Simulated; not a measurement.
# V_N-H (+1) in a 72-atom cell of BN (F-43m)

One charge state (+1) of a complex in BN (F-43m), run in a cell of 72 host atoms with 1 N taken out and 1 H put in.

Program: an electronic-structure code. Level of theory: plane-wave PAW DFT, PBEsol; relaxation and single points of a defect supercell at fixed charge in a uniform background. Results are calculated unless marked as measured.

Report form: the programs' logs are mostly left out.

**1. Set-up**

The cell holds 72 atoms: 36 B, 35 N and 1 H. Cell: a = 7.649 Å, b = 7.649 Å, c = 10.199 Å, α = 60.0°, β = 60.0°, γ = 60.0°. It derives from BN (space group F-43m). Nearest the centre at fractional (0.417, 0.417, 0.562): H72 at 0.14 Å, B60 at 1.56 Å, B44 at 1.56 Å, B38 at 1.56 Å, B37 at 1.56 Å, N61 at 2.55 Å, N45 at 2.55 Å, N39 at 2.55 Å. The cell carries charge +1.

Coordinates:

The host's dielectric constants go in as inputs: 4.63 for the electrons alone, 6.91 with the ions, computed on the host (DFPT, PBEsol).

The cell's shortest repeat is 7.6 Å.

The run is spin-polarised, with the moment locked to 1 μB.

**2. Relaxing the atoms, PBEsol**

Each atom starts 0.08 Å or so off its site in a random direction. Forces are taken at one point at (¼, ¼, ¼). The cell holds 1 electron fewer than the neutral one, with a uniform background that keeps it neutral on the whole. The electron count is odd, so at least one spin is unpaired; this run locks the moment at 1 μB.

qp1_M1.relax/input.yaml reads:

```yaml
crystal:
  lattice:
    - [0.0, 1.8028977, 1.8028977]
    - [1.8028977, 0.0, 1.8028977]
    - [1.8028977, 1.8028977, 0.0]
  atoms:
    - { symbol: B, position: [0.0, 0.0, 0.0] }
    - { symbol: "N", position: [0.25, 0.25, 0.25] }
  supercell: [3, 3, 4]
  defects:
    - { vacancy: 37 }
    - { interstitial: { symbol: H, position: [0.424066, 0.394467, 0.56805] } }
total_charge: 1
basis:
  ecutwfc: 420
  xc_grid: 2
hamiltonian:
  xc: pbesol
kpoints:
  mp_grid: { grid: [1, 1, 1], shift: [0.25, 0.25, 0.25] }
magnetization:
  spin_polarized: true
  initial_magnetization: 1
  spin_locking: { lock_magnetization: hard }
scf:
  occupations: { method: fixed }
  max_iter: 80
output:
  forces: true
  charged_corrections:
    epsilon: 4.63
    static_epsilon: 6.91
    defect_position: [0.416667, 0.416667, 0.5625]
relax:
  f_tol: 0.01
  max_steps: 80
  random_displacement: { amplitude: 0.08, seed: 9785 }
checkpoint:
  write: "../qp1_M1.relax.run"
  compress: false
  write_wavefunctions: true
  write_every: 100000
```

Run with:

```console
dft run input.yaml --threads 2 --pin off --max-ram 3768MiB --backend cpu --events-out ev --progress --plain --runs-dir out
```

Elapsed: 6.2 min, on 2 threads of AMD EPYC 7R43, shared host; peak memory 1.4 GiB.

The steps of the relaxation:

```csv
step,energy less that of the first step (eV),largest force component (eV/Å)
1,0.0000,5.0438
2,-7.0586,2.2006
3,-9.1203,1.3521
4,-9.2977,0.4705
5,-9.3655,0.6086
6,-9.4731,0.2807
7,-9.4895,0.1682
8,-9.5103,0.6111
9,-9.5387,0.2180
10,-9.5359,0.2477
11,-9.5575,0.0955
12,-9.5607,0.0472
13,-9.5611,0.0394
14,-9.5615,0.0116
15,-9.5614,0.0141
16,-9.5615,0.0116
17,-9.5614,0.0141
18,-9.5614,0.0140
19,-9.5615,0.0010
```

Relaxation steps 10, 15, 17, 18 were tried and not accepted.

The atoms that moved most (Å, from the sites as typed, ahead of the random displacement, the mean shift of all atoms taken out):

```csv
atom,dx,dy,dz,length
H72,-0.179,-0.337,-0.177,0.421
B38,0.114,0.116,-0.076,0.179
B60,-0.064,0.108,0.107,0.165
B44,0.105,-0.062,0.107,0.163
B37,-0.079,-0.077,-0.078,0.135
B33,0.021,0.024,-0.011,0.034
N16,-0.014,0.005,0.025,0.029
N22,-0.013,0.025,-0.003,0.028
```

The largest force component ends at 0.0010 eV/Å, within the tolerance of 0.01 eV/Å. The energy fell by 9.56 eV, counted from the randomly displaced start.

Neighbours of the ideal centre at the end:

```csv
atom,distance (Å)
H72,0.443
B37,1.693
B60,1.718
B44,1.729
B38,1.738
N53,2.518
N32,2.518
N59,2.522
N16,2.525
N43,2.529
N22,2.531
N61,2.556
N39,2.561
N45,2.563
N30,2.565
N14,2.571
```

Neighbours of the added atoms: H72: B37 1.25, B44 1.92, B60 1.92 Å.

**3. Levels and charges at this geometry**

Defect states can disperse in a cell of this size, so the energy is taken again at a 2×2×2 shifted mesh, on the relaxed structure. This run also reports how far each state near the gap is spread, and the spin density at the nuclei.

The sampling is now a 2×2×2 shifted mesh.

qp1_M1.point/input.yaml reads:

```yaml
crystal:
  checkpoint: "../qp1_M1.relax.run"
  host: checkpoint
total_charge: 1
basis:
  ecutwfc: 420
  xc_grid: 2
hamiltonian:
  xc: pbesol
kpoints:
  mp_grid: { grid: [2, 2, 2], shift: [0.5, 0.5, 0.5] }
magnetization:
  spin_polarized: true
  initial_magnetization: 1
  spin_locking: { lock_magnetization: hard }
scf:
  occupations: { method: fermi_dirac, width: 0.01 }
  max_iter: 80
output:
  forces: true
  eigenvalues: true
  charged_corrections:
    epsilon: 4.63
    static_epsilon: 6.91
    defect_position: [0.416667, 0.416667, 0.5625]
  eigenstates: { localisation: true }
  populations: true
  efg: {}
checkpoint:
  read: "../qp1_M1.relax.run"
  write: "../qp1_M1.point.run"
  compress: false
  write_wavefunctions: false
  write_every: 100000
```

Elapsed: 2.3 min, on 2 threads; peak memory 1.6 GiB; 4.5 min of CPU time.

Under PBEsol at a 2×2×2 shifted mesh the largest force component on this structure is 0.27 eV/Å, so it isn't at rest in these settings.

From eigenstates.tsv, first k-point; energies on the run's zero. The participation number counts the atoms that a state is spread over, of 72; bands count from 0.

```csv
spin,band,energy (eV),occupation,participation,largest share on,share
down,135,9.686,1.00,50.0,N24,0.04
down,136,9.964,1.00,51.6,N65,0.04
down,137,9.993,1.00,48.0,N24,0.03
down,138,10.201,1.00,46.8,N65,0.04
down,139,10.643,1.00,45.9,N18,0.04
down,140,10.750,1.00,45.8,N18,0.04
down,141,14.442,0.00,11.1,H72,0.17
down,142,15.398,0.00,8.6,B38,0.30
down,143,15.766,0.00,8.1,B44,0.23
down,144,16.462,0.00,66.2,B11,0.02
down,145,17.221,0.00,67.2,B13,0.03
up,136,9.947,1.00,51.3,N65,0.04
up,137,9.982,1.00,47.7,N24,0.04
up,138,10.189,1.00,45.4,N65,0.04
up,139,10.633,1.00,45.5,N18,0.04
up,140,10.736,1.00,45.5,N18,0.04
up,141,13.742,1.00,10.9,H72,0.17
up,142,15.003,0.00,7.7,B38,0.32
up,143,15.313,0.00,7.4,B44,0.24
up,144,16.421,0.00,66.4,B11,0.02
up,145,17.187,0.00,68.0,B13,0.02
up,146,17.500,0.00,67.4,B38,0.03
```

Under PBEsol at the first k-point of a 2×2×2 shifted mesh, the highest filled state is spin up, spread over 11 of 72 atoms, and the lowest empty one, 0.70 eV above it, is spin down, spread over 11 of 72 atoms.

Löwdin populations of the atoms near the centre, and their excess over far atoms of the same element, which can also hold differences between inequivalent host sites (the log counts sites from 0):

```csv
atom,distance from the centre (Å),electrons,excess
H72,0.44,0.936,-
B37,1.69,2.895,0.205
B60,1.72,2.702,0.011
B44,1.73,2.702,0.011
B38,1.74,2.691,0.001
N53,2.52,5.252,-0.008
N32,2.52,5.253,-0.007
N59,2.52,5.253,-0.008
```

The largest moments in the atoms' spheres: B37 0.05, H72 0.05, B44 0.05, B60 0.05, B38 0.04, N30 0.01 μB.

Contact couplings A = (2/3) μ0 ge μB gN μN ρs / (2S h), for each element's most abundant magnetic isotope:

```csv
atom,isotope,distance from the centre (Å),contact spin density (e/Å³),A (MHz)
H72,1H,0.44,0.217,143.7
B37,11B,1.69,0.629,133.8
B44,11B,1.73,0.200,42.5
B60,11B,1.72,0.200,42.5
B38,11B,1.74,0.154,32.8
B29,11B,3.92,0.0736,15.6
B13,11B,3.93,0.0736,15.6
B35,11B,3.94,0.0414,8.8
B5,11B,3.93,0.0381,8.1
N30,14N,2.56,0.136,6.5
```

**4. One more run at this charge**

The first relaxation is repeated from another random start, with a change in its input.

qp1_M1.try0/input.yaml reads:

```yaml
crystal:
  lattice:
    - [0.0, 1.8028977, 1.8028977]
    - [1.8028977, 0.0, 1.8028977]
    - [1.8028977, 1.8028977, 0.0]
  atoms:
    - { symbol: B, position: [0.0, 0.0, 0.0] }
    - { symbol: "N", position: [0.25, 0.25, 0.25] }
  supercell: [3, 3, 4]
  defects:
    - { vacancy: 37 }
    - { interstitial: { symbol: H, position: [0.424066, 0.394467, 0.56805] } }
total_charge: 1
basis:
  ecutwfc: 420
  xc_grid: 2
hamiltonian:
  xc: pbesol
kpoints:
  mp_grid: { grid: [1, 1, 1], shift: [0.25, 0.25, 0.25] }
magnetization:
  spin_polarized: true
  initial_magnetization: 1
  spin_locking: { lock_magnetization: hard }
scf:
  occupations: { method: gaussian, width: 0.3 }
  max_iter: 80
output:
  forces: true
  charged_corrections:
    epsilon: 4.63
    static_epsilon: 6.91
    defect_position: [0.416667, 0.416667, 0.5625]
relax:
  f_tol: 0.01
  max_steps: 40
  random_displacement: { amplitude: 0.08, seed: 9883 }
```

The job ended after 4.5 min (2 threads; peak memory 1.3 GiB).

The run converged with other settings, drawn as a test and not checked for convergence; the results below rest on the first set.

What was changed: wide smearing.

Its energy stands 0.012 eV below that of the sound run.

From the caveats of place-levels on the PBEsol run of this state at a 2×2×2 shifted mesh, each cut to its opening words:

- charge +1 (1 μB): how wide its charge is, is not read beside other atoms or cores, and a band state would take no correction
- charge +1 (1 μB): its alignment with the host at atomic sites is doubtful: the mean over the far sites moves by -0.0831 eV from their farther parts to their nearer, more than [...]

**5. Outcome**

```
charge                                                                 : +1
total moment                                                           : 1.00 μB, locked in the input
energy gained in the first finished relaxation of this state as set up : 9.56 eV, from the start as set up
largest displacement from the places given at the start                : 0.42 Å
atoms nearest to the centre                                            : H 0.44, B 1.69, B 1.72, B 1.73, B 1.74, N 2.52, N 2.52, N 2.52, N 2.53, N 2.53, N 2.53, N 2.56, N 2.56, N 2.56 Å
correction by place-levels, image charge and alignment (PBEsol)        : 0.13 eV
highest filled state at the first k-point                              : spin up, spread over 11 of 72 atoms
lowest empty state at the first k-point                                : 0.70 eV above it, spin down, spread over 11 of 72 atoms
```

What this shows: At charge +1 the cell relaxes by 9.56 eV from its start (a figure that depends in part on that start) in its first finished relaxation; after the last one (PBEsol) atoms stand up to 0.42 Å from the places given at the start; at the first k-point the highest filled state is spread over 11 of 72 atoms and the lowest empty one lies 0.70 eV above it. place-levels (PBEsol) holds charge +1 at 1 μB, and puts (+2/+1) at 2.07 eV and (+1/0) at 2.51 eV above the valence top, with a gap of 4.26 eV. The energy fell by 9.561 eV from the randomly displaced start; against the sites as typed, H72 ends farthest off, by 0.42 Å, once the mean shift is taken out. What this leaves open: the images are only 7.6 Å apart; PBEsol makes the gap too small and tends to spread out bound carriers; force components of up to 0.27 eV/Å remain in a run at the final settings.

[Logs are printed without paths, hosts, clocks, repeated set-up lines and the standing remarks that a program may print on its own settings, such as how far it seeks lower states.]

[Hosts, paths, dates, database ids (printed as entryN), source tags and the programs' standing remarks are cut or masked in the printed files.]

[A defect's name tells the site on which it was built; relaxed atoms can leave that site.]

[For some hosts the program warned that the k-mesh of the response run may be too coarse for force constants and the static dielectric constant; such warnings are not shown here.]
